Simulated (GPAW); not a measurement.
# Core-hole calculation of the O K edge in Cs2O (R-3m), part 2 of 2

Aim: the near-edge shape at the O K edge of Cs2O (R-3m), and what the core hole does to it.

GPAW 26.7.0; X-ray absorption from dipole matrix elements to empty bands, plane-wave PAW LDA.

So far. Step 2 (The field without a hole): The mesh shows a gap of 0.98 eV, so the hole is first treated in a charged cell, without the excited electron. Step 3 (Spectrum without a core hole, O atom 3): Main maxima below 24 eV (height): 2.4 eV (1.43), 4.4 eV (1.19), 6.9 eV (1.83), 11.5 eV (1.05) and 18.1 eV (0.92). A K edge sees empty p states on the absorber.

## 5. Spectrum with FCH, O atom 3

The holes are 6.8 Å apart. In GPAW the data set carries the hole's charge, so charge=0 means a charged cell and charge=-1 a neutral one. The excited electron is left out and a uniform background balances the charge. After the field has converged, empty bands are computed with the density fixed and the dipole matrix elements are summed.

File xas.py:

```python
import numpy as np
from ase import Atoms
from ase.parallel import parprint, paropen
from gpaw import GPAW, PW, FermiDirac, Mixer, MixerDif, setup_paths
from gpaw.test import gen
setup_paths.insert(0, '.')
gen('O', name='fch1s', xcname='LDA', corehole=(1, 0, 1), write_xml=True)
from gpaw.mpi import world
world.barrier()

atoms = Atoms('Cs6O3',
    cell=[[0, -2.45720275, 6.33],
     [0, 7.37160824, 0],
     [-6.384, -3.68580412, 0]],
    scaled_positions=[[0.232, 0.744, 0],
     [0.232, 0.07733333, 0.66666667],
     [0.232, 0.41066667, 0.33333333],
     [0.768, 0.256, 0],
     [0.768, 0.58933333, 0.66666667],
     [0.768, 0.92266667, 0.33333333],
     [0, 0, 0],
     [0, 0.33333333, 0.66666667],
     [0, 0.66666667, 0.33333333]],
    pbc=True)
atoms.calc = calc = GPAW(legacy_gpaw=True, mode=PW(500), xc='LDA', setups={6: 'fch1s'},
    kpts={'size': (2, 2, 2), 'gamma': True}, occupations=FermiDirac(0.02),
    charge=0, mixer=Mixer(0.1, 5, 50), maxiter=150,
    convergence={'density': 0.0001}, txt='scf.txt')
energy = atoms.get_potential_energy() + calc.get_reference_energy()
ef = calc.get_fermi_level()
out = dict(energy=energy, fermi=ef, forces=atoms.get_forces().tolist())
parprint(f'all-electron energy {energy:.4f} eV, Fermi level {ef:.4f} eV')
ev = np.array([[calc.get_eigenvalues(k, s) for k in range(len(calc.get_ibz_k_points()))] for s in range(calc.get_number_of_spins())])
out['homo'], out['lumo'], out['counts'] = ev[ev < ef].max(), ev[ev > ef].min(), sorted(set((ev < ef).sum((0, 2)).tolist()))
out['filled'] = (ev[:, 0] < ef).sum(1).tolist()

from ase.units import Ha
from gpaw.xas import dipole_matrix_elements
nb = int(calc.get_number_of_electrons() / 2) + 180
top, nb = nb, nb + 8 + nb // 12
nscf = calc.fixed_density(kpts={'size': (3, 3, 3), 'gamma': True}, nbands=nb,
    convergence={'bands': top, 'eigenstates': 1e-5}, maxiter=60, txt='nscf.txt')
cell = atoms.cell.array
ops = [cell.T @ U.T @ np.linalg.inv(cell.T) for U in nscf.wfs.kd.symmetry.op_scc]
filled = [36]  # bands filled in the ground state, by spin
E = np.arange(-6, 34, 0.1)
fwhm = np.interp(E, [4, 25], [0.9, 3.5])
Y, X, zero, highest = 0, 0, 1e9, 1e9
for spin in range(nscf.get_number_of_spins()):
    wfs = nscf.wfs
    A = dipole_matrix_elements(wfs.setups[6])
    eps = np.zeros((wfs.kd.nibzkpts, nb))
    d = np.zeros((3, A.shape[1], wfs.kd.nibzkpts, nb), complex)
    for kpt in wfs.kpt_u:
        if kpt.s == spin and 6 in kpt.P_ani:
            eps[kpt.k] = kpt.eps_n * Ha
            d[:, :, kpt.k] = (kpt.weight * wfs.nspins / 2) ** 0.5 * np.inner(A, kpt.P_ani[6])
    world.sum(eps)
    world.sum(d)
    T = np.einsum('amkn,bmkn->abkn', d, d.conj()).real
    T = sum(np.einsum('ai,ijkn,bj->abkn', R, T, R) for R in ops) / len(ops)
    empty = np.ones_like(eps, bool) & (np.arange(nb) >= filled[spin])
    zero, highest = min(zero, eps[empty].min()), min(highest, eps[:, top - 1].min())
    lines = [(eps, T, empty)] if spin == 0 else lines + [(eps, T, empty)]
for eps, T, empty in lines:
    f = np.einsum('aakn->akn', T).reshape(3, -1)
    x = eps.ravel() - zero
    w = np.interp(x, E, fwhm) / 2.35482
    g = np.exp(-0.5 * ((E[:, None] - x) / w) ** 2) / (w * (2 * np.pi) ** 0.5)
    Y = Y + (f * empty.ravel()) @ g.T
    X = X + (f * ~empty.ravel()) @ g.T
out.update(E=E.round(2).tolist(), xas=Y.tolist(), xes=X.tolist(), zero=zero, valid=highest - zero, nk=len(eps), nb=nb)
for i in range(0, len(E), 10):
    parprint(f'{E[i]:7.2f}', *(f'{v:10.3e}' for v in Y[:, i]))
import json
with paropen('out.json', 'w') as f:
    json.dump(out, f)
```

The run is started by

```
$ OMP_NUM_THREADS=1 mpirun -n 4 gpaw python xas.py
```

Numbers of over 12 decimals in the logs are rounded to 6 here.

Log:

```text
Input parameters:
  convergence: {density: 0.0001}
  kpts: {gamma: True,
         size: (2, 2, 2)}
  maxiter: 150
  mixer: {backend: pulay,
          beta: 0.1,
          method: separate,
          nmaxold: 5,
          weight: 50}
  mode: {ecut: 500.0,
         name: pw}
  occupations: {fixmagmom: False,
                name: fermi-dirac,
                width: 0.02}
  setups: {6: fch1s}

Initialize ...

[... PAW data sets ...]

Reference energy: -1275338.649074  # eV

Spin-paired calculation

[... convergence settings ...]
Symmetries present (total): 4
  [... symmetry matrices ...]

8 k-points: 2 x 2 x 2 Monkhorst-Pack grid + [1/4,1/4,1/4]
6 k-points in the irreducible part of the Brillouin zone
       k-points in crystal coordinates                weights
   0:     0.00000000    0.00000000    0.00000000          1/8
   1:     0.00000000    0.00000000    0.50000000          1/8
   2:     0.00000000    0.50000000    0.50000000          2/8
   3:     0.50000000    0.00000000    0.00000000          1/8
   4:     0.50000000    0.00000000    0.50000000          1/8
   5:     0.50000000    0.50000000    0.50000000          2/8

Wave functions: Plane wave expansion
  Cutoff energy: 500.000 eV
  Number of coefficients (min, max): 7540, 7599
  Pulay-stress correction: 0.000000 eV/Ang^3 (de/decut=0.000000)
  Using FFTW library
  Wavefunction extrapolation:
    Improved wavefunction reuse through dual PAW basis

Occupation numbers: Fermi-Dirac:
  width: 0.0200  # eV

Eigensolver
   Davidson(niter=2)

Densities:
  Coarse grid: 36*40*40 grid
  Fine grid: 72*80*80 grid
  Total Charge: 1.000000

Density mixing:
  Method: separate
  Backend: pulay
  Linear mixing parameter: 0.1
  old densities: 5
  Width of damping distribution: 1.1
  Damping of long wavelength oscillations: 50

[... Hamiltonian set-up ...]
Number of atoms: 9
Number of atomic orbitals: 42
Number of bands in calculation: 42
Number of valence electrons: 72
Bands to converge: occupied

... initialized

Initializing position-dependent things.

Density initialized from atomic densities
Creating initial wave functions:
  42 bands from LCAO basis set

                Cs

         Cs        Cs
                      Cs

               Cs
                O
       Cs
         O         O

Atomic positions and initial magnetic moments

Positions:
   0 Cs     0.000000    4.914405    1.468560    ( 0.0000,  0.0000,  0.0000)
   1 Cs    -4.256000   -2.457203    1.468560    ( 0.0000,  0.0000,  0.0000)
   2 Cs    -2.128000    1.228601    1.468560    ( 0.0000,  0.0000,  0.0000)
   3 Cs     0.000000   -0.000000    4.861440    ( 0.0000,  0.0000,  0.0000)
   4 Cs    -4.256000   -0.000000    4.861440    ( 0.0000,  0.0000,  0.0000)
   5 Cs    -2.128000    3.685804    4.861440    ( 0.0000,  0.0000,  0.0000)
   6 O      0.000000    0.000000    0.000000    ( 0.0000,  0.0000,  0.0000)
   7 O     -4.256000   -0.000000    0.000000    ( 0.0000,  0.0000,  0.0000)
   8 O     -2.128000    3.685804    0.000000    ( 0.0000,  0.0000,  0.0000)

Unit cell:
           periodic     x           y           z      points  spacing
  1. axis:    yes    0.000000   -2.457203    6.330000    36     0.1758
  2. axis:    yes    0.000000    7.371608    0.000000    40     0.1513
  3. axis:    yes   -6.384000   -3.685804    0.000000    40     0.1596

  Lengths:   6.790195   7.371608   7.371608
  Angles:  120.000000  79.575624 111.215400

Effective grid spacing dv^(1/3) = 0.1729

iter:   1   -85.929803
iter:   2   -73.516400   -1.07  -0.85
iter:   3   -60.495345   -0.48  -0.94
iter:   4   -64.178723   -0.73  -1.18
iter:   5   -59.966968   -1.53  -1.13
iter:   6   -59.068758   -2.01  -1.30
iter:   7   -58.450082   -0.99  -1.38
iter:   8   -57.939295   -1.69  -1.67
iter:   9   -57.966666   -2.31  -2.07
iter:  10   -57.961053c  -2.68  -2.08
iter:  11   -57.948804c  -3.54  -2.26
iter:  12   -57.952683c  -3.21  -2.64
iter:  13   -57.948864c  -3.47  -2.60
iter:  14   -57.948782c  -4.02  -2.77
iter:  15   -57.948288c  -4.70  -2.93
iter:  16   -57.948280c  -4.92  -3.47
iter:  17   -57.948238c  -5.55  -3.47
iter:  18   -57.948257c  -5.49  -3.62
iter:  19   -57.948222c  -5.72  -3.76
iter:  20   -57.948223c  -6.75  -4.07c
iter:  21   -57.948222c  -7.82c -4.26c

Converged after 21 iterations.

Dipole moment: (-0.000000, -0.000000, -0.000000) |e|*Ang

Energy contributions relative to reference atoms: (reference = -1275338.649074)

Kinetic:         +2.627663
Potential:      -11.338865
External:        +0.000000
XC:             -49.129193
Entropy (-ST):   -0.000000
Local:           -0.107826
SIC:             +0.000000
--------------------------
Free energy:    -57.948222
Extrapolated:   -57.948222

Showing only first 2 kpts
 Kpt  Band  Eigenvalues  Occupancy
  0    34      5.15561    2.00000
  0    35      5.20752    2.00000
  0    36      6.23453    0.00000
  0    37      8.28281    0.00000

  1    34      5.07923    2.00000
  1    35      5.12811    2.00000
  1    36      7.53161    0.00000
[...]
Fermi level: 5.77439

Gap: 1.027 eV
Transition (v -> c):
  (s=0, k=0, n=35, [0.00, 0.00, 0.00]) -> (s=0, k=0, n=36, [0.00, 0.00, 0.00])
No difference between direct/indirect transitions

Forces in eV/Ang:
  0 Cs    0.00000   -0.27054   -0.21181
  1 Cs    0.23047    0.13365   -0.19159
  2 Cs   -0.23047    0.13365   -0.19159
  3 Cs    0.00000    0.27054    0.21181
  4 Cs    0.23047   -0.13365    0.19159
  5 Cs   -0.23047   -0.13365    0.19159
  6 O     0.00000    0.00000    0.00000
  7 O     0.00866    0.00000    0.00000
  8 O    -0.00866    0.00000    0.00000
Scalar-relativistic atomic LDA calculation for O (Oxygen, Z=8)
Core hole in 1s state (1s occupation: 1.0)
300 radial gridpoints.
|------------------------------------------------|
|------------------------------------------------|
[... the atom generator's iteration count ...]

Energy contributions:
-------------------------
Kinetic:      +54.046737
XC:            -5.876031
Potential:   -102.458324
-------------------------
Total:        -54.287618

state      eigenvalue         ekin         rmax
-----------------------------------------------
1s^1.0 :   -21.731873    30.611423        0.127
2s^2.0 :    -1.594915     4.066245        0.801
2p^4.0 :    -1.067100     3.825706        0.682
-----------------------------------------------
(units: Bohr and Hartree)

Generating PAW setup
Kinetic energy of the core from tauc = 30.636371
Cutoffs:
rc(s)=1.300
rc(p)=1.130
rc(d)=1.170
rc(vbar)=1.300
rc(comp)=1.260
rc(nct)=1.300

Kinetic energy of the core states: 30.611423
Charge: 1.0
Core electrons: 1.0
Valence electrons: 6.0
Pseudo-core charge: 0.000198
Shape function alpha=6.299
Pseudo-electron charge 5.280306
state    eigenvalue         norm
--------------------------------
2s(2) :    -1.594915     1.065643
*s    :    -0.594915
2p(4) :    -1.067100     0.787205
*p    :    -0.067100
*d    :     0.000000
--------------------------------

Diagonalizing with gridspacing h=0.050

state   all-electron     PAW
-------------------------------
2s:      -1.594915    -1.596334
2p:      -1.067100    -1.073375
*d:                   -0.060686
*f:                   -0.013559
-------------------------------
all-electron energy -1275396.5973 eV, Fermi level 5.7744 eV
[...]
31.00  5.123e-05  5.063e-05  4.617e-05
  32.00  4.775e-05  4.656e-05  4.388e-05
  33.00  4.662e-05  4.580e-05  4.363e-05
```

Wall time 2.7 min (4 MPI ranks of Arm Neoverse V2, shared host); peak memory 0.38 GiB; 11 min of CPU time.

The O K spectrum, O atom 3, full core hole (charged cell) (energy from the lowest empty level; intensity scaled to a mean of 1 over the first 20 eV; polarised curves are means over the symmetry-equivalent atoms):

| E (eV) | isotropic | ε ⊥ c | ε ∥ c |
| --- | --- | --- | --- |
| -2.0 | 0.00 | 0.00 | 0.00 |
| -1.0 | 0.00 | 0.00 | 0.00 |
| 0.0 | 0.01 | 0.01 | 0.00 |
| 1.0 | 0.31 | 0.35 | 0.21 |
| 2.0 | 0.98 | 0.87 | 1.22 |
| 3.0 | 0.64 | 0.46 | 1.01 |
| 4.0 | 1.19 | 1.35 | 0.86 |
| 5.0 | 1.11 | 1.11 | 1.12 |
| 6.0 | 1.73 | 1.65 | 1.87 |
| 7.0 | 1.70 | 1.75 | 1.59 |
| 8.0 | 0.90 | 0.94 | 0.83 |
| 9.0 | 0.69 | 0.73 | 0.60 |
| 10.0 | 1.09 | 1.11 | 1.05 |
| 11.0 | 1.08 | 1.08 | 1.08 |
| 12.0 | 0.93 | 1.01 | 0.78 |
| 13.0 | 1.03 | 1.10 | 0.90 |
| 14.0 | 1.09 | 1.06 | 1.17 |
| 15.0 | 1.05 | 0.97 | 1.20 |
| 16.0 | 0.93 | 0.91 | 0.97 |
| 17.0 | 0.97 | 1.01 | 0.90 |
| 18.0 | 1.05 | 1.10 | 0.96 |
| 19.0 | 1.01 | 1.03 | 0.97 |
| 20.0 | 0.90 | 0.87 | 0.95 |
| 21.0 | 0.82 | 0.78 | 0.90 |
| 22.0 | 0.85 | 0.82 | 0.90 |
| 23.0 | 0.91 | 0.90 | 0.92 |
| 24.0 | 0.90 | 0.91 | 0.88 |
| 25.0 | 0.83 | 0.84 | 0.81 |
| 26.0 | 0.77 | 0.75 | 0.80 |
| 27.0 | 0.77 | 0.73 | 0.85 |
| 28.0 | 0.83 | 0.80 | 0.90 |
| 29.0 | 0.90 | 0.90 | 0.92 |
| 30.0 | 0.91 | 0.93 | 0.87 |
| 31.0 | 0.86 | 0.88 | 0.80 |

Main maxima below 24 eV (height): 2.2 eV (1.03), 4.2 eV (1.25), 6.5 eV (1.90), 10.4 eV (1.15), 14.2 eV (1.10) and 18.2 eV (1.05). 

The hole costs E(hole) − E(ground) = 525.21 eV, and the lowest empty level of the hole cell on the spectrum's mesh lies at 6.23 eV, which puts the zero at 531.44 eV. One term is added: -8.83 eV, since the hole is spin-paired here and a spin-polarised one costs that much less in the free atom (computed apart). The photon energy is then 522.61 eV. The functional and the charged cell's background leave an error in such absolute values: in the free atom LDA prices this hole 4.1 eV below PBE (computed apart), and PBE is itself good to a few eV.

## 6. Excitation energy, O atom 3

With the excited electron kept in the cell the system stays neutral, and the energy difference is an excitation energy by itself. In a small cell that electron takes up a good share of the lowest empty band, or all of one, which shifts the value from the true onset.

Changed against the first core-hole run: core hole to XCH, with the smearing that suits a partly filled band.

File scf.py:

```python
import numpy as np
from ase import Atoms
from ase.parallel import parprint, paropen
from gpaw import GPAW, PW, FermiDirac, Mixer, MixerDif, setup_paths
from gpaw.test import gen
setup_paths.insert(0, '.')
gen('O', name='fch1s', xcname='LDA', corehole=(1, 0, 1), write_xml=True)
from gpaw.mpi import world
world.barrier()

atoms = Atoms('Cs6O3',
    cell=[[0, -2.45720275, 6.33],
     [0, 7.37160824, 0],
     [-6.384, -3.68580412, 0]],
    scaled_positions=[[0.232, 0.744, 0],
     [0.232, 0.07733333, 0.66666667],
     [0.232, 0.41066667, 0.33333333],
     [0.768, 0.256, 0],
     [0.768, 0.58933333, 0.66666667],
     [0.768, 0.92266667, 0.33333333],
     [0, 0, 0],
     [0, 0.33333333, 0.66666667],
     [0, 0.66666667, 0.33333333]],
    pbc=True)
atoms.calc = calc = GPAW(legacy_gpaw=True, mode=PW(500), xc='LDA', setups={6: 'fch1s'},
    kpts={'size': (2, 2, 2), 'gamma': True}, occupations=FermiDirac(0.04),
    charge=-1, mixer=Mixer(0.1, 5, 50), maxiter=150,
    convergence={'density': 0.0001}, txt='scf.txt')
energy = atoms.get_potential_energy() + calc.get_reference_energy()
ef = calc.get_fermi_level()
out = dict(energy=energy, fermi=ef, forces=atoms.get_forces().tolist())
parprint(f'all-electron energy {energy:.4f} eV, Fermi level {ef:.4f} eV')
ev = np.array([[calc.get_eigenvalues(k, s) for k in range(len(calc.get_ibz_k_points()))] for s in range(calc.get_number_of_spins())])
out['homo'], out['lumo'], out['counts'] = ev[ev < ef].max(), ev[ev > ef].min(), sorted(set((ev < ef).sum((0, 2)).tolist()))
out['filled'] = (ev[:, 0] < ef).sum(1).tolist()
import json
with paropen('out.json', 'w') as f:
    json.dump(out, f)
```

The run is started by

```
$ OMP_NUM_THREADS=1 mpirun -n 4 gpaw python scf.py
```

Log:

```text
Input parameters:
  charge: -1
  convergence: {density: 0.0001}
  kpts: {gamma: True,
         size: (2, 2, 2)}
  maxiter: 150
  mixer: {backend: pulay,
          beta: 0.1,
          method: separate,
          nmaxold: 5,
          weight: 50}
  mode: {ecut: 500.0,
         name: pw}
  occupations: {fixmagmom: False,
                name: fermi-dirac,
                width: 0.04}
  setups: {6: fch1s}

Initialize ...

[...]
2s(2) :    -1.594915     1.065643
*s    :    -0.594915
2p(4) :    -1.067100     0.787205
*p    :    -0.067100
*d    :     0.000000
--------------------------------

Diagonalizing with gridspacing h=0.050

state   all-electron     PAW
-------------------------------
2s:      -1.594915    -1.596334
2p:      -1.067100    -1.073375
*d:                   -0.060686
*f:                   -0.013559
-------------------------------
all-electron energy -1275389.4981 eV, Fermi level 7.3537 eV
[key lines of the parts left out:]
Converged after 32 iterations.
Dipole moment: (-0.000000, -0.000000, -0.000000) |e|*Ang
Free energy:    -50.878124
Fermi level: 7.35368
```

Wall time 23 s (4 MPI ranks); peak memory 0.23 GiB; 93 s of CPU time.

The total-energy difference is 532.31 eV. With the free-atom term of -8.83 eV for this edge, the photon energy is 523.48 eV.

## 7. What the core hole does

Both curves are counted from their own zero, so only the shift of weight within the empty states shows.

```
E (eV)  no hole   FCH
  -2.0     0.00  0.00
  -1.0     0.00  0.00
   0.0     0.01  0.01
   1.0     0.56  0.31
   2.0     1.25  0.98
   3.0     0.96  0.64
   4.0     1.03  1.19
   5.0     1.00  1.11
   6.0     1.41  1.73
   7.0     1.82  1.70
   8.0     1.43  0.90
   9.0     0.84  0.69
  10.0     0.75  1.09
  11.0     1.02  1.08
  12.0     1.02  0.93
  13.0     0.93  1.03
  14.0     0.92  1.09
  15.0     0.91  1.05
  16.0     0.87  0.93
  17.0     0.88  0.97
  18.0     0.92  1.05
  19.0     0.89  1.01
  20.0     0.81  0.90
  21.0     0.75  0.82
  22.0     0.72  0.85
  23.0     0.74  0.91
  24.0     0.77  0.90
  25.0     0.74  0.83
  26.0     0.67  0.77
  27.0     0.63  0.77
  28.0     0.65  0.83
  29.0     0.69  0.90
  30.0     0.72  0.91
  31.0     0.71  0.86
```

With each curve scaled to its own mean, the area from −2 to 6 eV with the hole is 5.0 against 5.6, and the centre of weight from −1 to 20 eV moves by +0.6 eV (first and strongest maxima below 20 eV: 2.4 eV (1.43), 4.4 eV (1.19) and 6.9 eV (1.83) without the hole, 2.2 eV (1.03), 4.2 eV (1.25), 6.5 eV (1.90) and 10.4 eV (1.15) with it): the weight at the onset falls, probably as the absorber's own filled states drop away from the neighbours' empty ones and mix less with them.

## 8. What came out

| Quantity | Value |
| --- | --- |
| absorber and edge | O K, atom 3 of the ground-state input (counted from 1) |
| surroundings | 6 Cs at 2.86 Å (octahedral, site symmetry -3m) |
| highest intensity below 16 eV | 6.5 eV above the zero, height 1.90 |
| photon energy of the zero, with the added terms | 522.6 eV (raw 531.4 eV; LDA puts this hole about 4 eV below PBE, itself good to a few eV) |

The O K edge of atom 3, with 6 Cs at 2.86 Å (octahedral, site symmetry -3m), has its highest intensity of the first 16 eV at 6.5 eV above the zero, near 529 eV in photon energy (LDA puts this hole about 4 eV below PBE, itself good to a few eV), 1.9 times the mean level of the first 20 eV (Gaussian full width 0.9 eV up to 4 eV, rising linearly to 3.5 eV at 25 eV). With each curve scaled to its own mean, the area from −2 to 6 eV with the hole is 5.0 against 5.6, and the centre of weight from −1 to 20 eV moves by +0.6 eV (first and strongest maxima below 20 eV: 2.4 eV (1.43), 4.4 eV (1.19) and 6.9 eV (1.83) without the hole, 2.2 eV (1.03), 4.2 eV (1.25), 6.5 eV (1.90) and 10.4 eV (1.15) with it): the weight at the onset falls, probably as the absorber's own filled states drop away from the neighbours' empty ones and mix less with them. The neutral-cell energy lies +0.9 eV from the charged-cell zero, a gap made of the charged-cell error and of where the added electron settles. At the O K edge of atom 3 polarisation matters most near 2.4 eV, where the curves differ by 0.8 on this scale. The mesh is coarse (0.35 Å⁻¹ between points), so small maxima may be mesh ripples. The structure is a published determination, not relaxed.

[Banner, clock and machine lines of the logs are left out without a mark of their own.]

[Logs are printed without paths, hosts, clocks, repeated set-up lines and the standing remarks that a program may print on its own settings, such as how far it seeks lower states.]

[Hosts, paths, dates, database ids (printed as entryN), source tags and the programs' standing remarks are cut or masked in the printed files.]

[Lists of maxima count a maximum above −3 eV only where it reaches 4 % of the highest in the window and stands out from its surroundings by 2 % of it (1.5 % where it reaches 55 %); shoulders and weaker maxima are passed over, and of the rest the first, up to two pre-edge ones and the few strongest are named.]
